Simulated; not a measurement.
# LuBRh3 (Pm-3m): vibrational entropy S against temperature, fitted and tested on a withheld row

System: LuBRh3 (Pm-3m), 1 Lu, 1 B and 3 Rh in the cell. Cell as run: a = 4.121, b = 4.121, c = 4.121 Å, angles 90.0, 90.0, 90.0°, 5 atoms. From the study “LuBRh3 (Pm-3m): phonons and vibrational spectra”.

Method: DFT PBEsol, scalar-relativistic, plane waves, PAW; PAW set soft_1. Settings shared by all rows: cutoff 420 eV, 12×12×12 k-mesh, 2×2×2 q-mesh, Methfessel-Paxton occupations, smearing width 0.2 eV, PAW set soft 1. The program's warnings: eigensolver not converged. The q mesh stands for a supercell only 8.2 Å across, so branches between the solved wavevectors are rough. The phonon runs are without spin polarisation, although the cell has an odd electron count. Spin-orbit coupling is left out, which can matter for the heavy elements here. A phonon run warned that its eigensolver left some bands unconverged in a pass. These are harmonic frequencies at zero temperature: anharmonic shifts, linewidths and thermal expansion are left out.

Harmonic thermodynamic functions per atom, from the density of states. Interpolated from a 2×2×2 q mesh, rough between the solved points.

The table, with one value held back:

```tsv
temperature (K)	vibrational entropy S (J/mol-atom/K)
0	0.00
50	2.64
100	9.95
200	21.70
300	30.04
400	36.44
500	?
600	45.94
700	49.65
800	52.88
900	55.76
1000	58.34
```

Q: What vibrational entropy S should the row at temperature = 500 K hold? Fit a suitable law to the other rows.

**Law.** At high temperature the harmonic entropy is S = 3R [ln(T/θ₀) + 1] + b/T², with kθ₀ the geometric mean of ħω, so S − 3R ln T is a straight line in 1/T² (3R = 24.943 J/(mol K), T in K). Only rows from 300 K up are used. In symbols, S − 3R ln T = c0 + c1 (10⁴/T²), with vibrational entropy S in J/mol-atom/K.

**Fit.** Least squares on 7 rows: the means are 0.0371096 for 10⁴/T² and -113.479 for S − 3R ln T; the sums about the means are Sxx = 0.00829651 and Sxy = 0.142261. So c1 = Sxy/Sxx = 17.1471 and c0 = -113.479 − c1 × 0.0371096 = -114.115.

```tsv
temperature (K)	10⁴/T²	S − 3R ln T	computed	fit	computed − fit
300	0.11111	-112.2317	30.04	30.062	-0.022
400	0.0625	-113.0075	36.44	36.404	0.036
600	0.027778	-113.6212	45.94	45.922	0.018
700	0.020408	-113.7562	49.65	49.641	0.009
800	0.015625	-113.8569	52.88	52.890	-0.010
900	0.012346	-113.9149	55.76	55.772	-0.012
1000	0.01	-113.9629	58.34	58.359	-0.019
```

The intercept is 3R (1 − ln θ₀), so θ₀ = exp(1 − c0/3R) = 264 K, or 183 cm⁻¹.

**Prediction.** At temperature = 500 K, 10⁴/T² = 0.04, the fit gives S − 3R ln T = -113.4291, so the law predicts 41.584 J/mol-atom/K. The computed value is 41.62 J/mol-atom/K, 0.036 above the prediction (0.1 % of it). The row lies between fitted rows, so this is an interpolation.

Run time: 12 min on 4 threads of Arm Neoverse V2, shared host (DFPT phonons, PBEsol, LuBRh3, 5 atoms, k-mesh 12×12×12, cutoff 420 eV, q-mesh 2×2×2).

[Logs are printed without paths, hosts, clocks, repeated set-up lines and the standing remarks that a program may print on its own settings, such as how far it seeks lower states.]

[Hosts, paths, dates, database ids (printed as entryN), source tags and the programs' standing remarks are cut or masked in the printed files.]
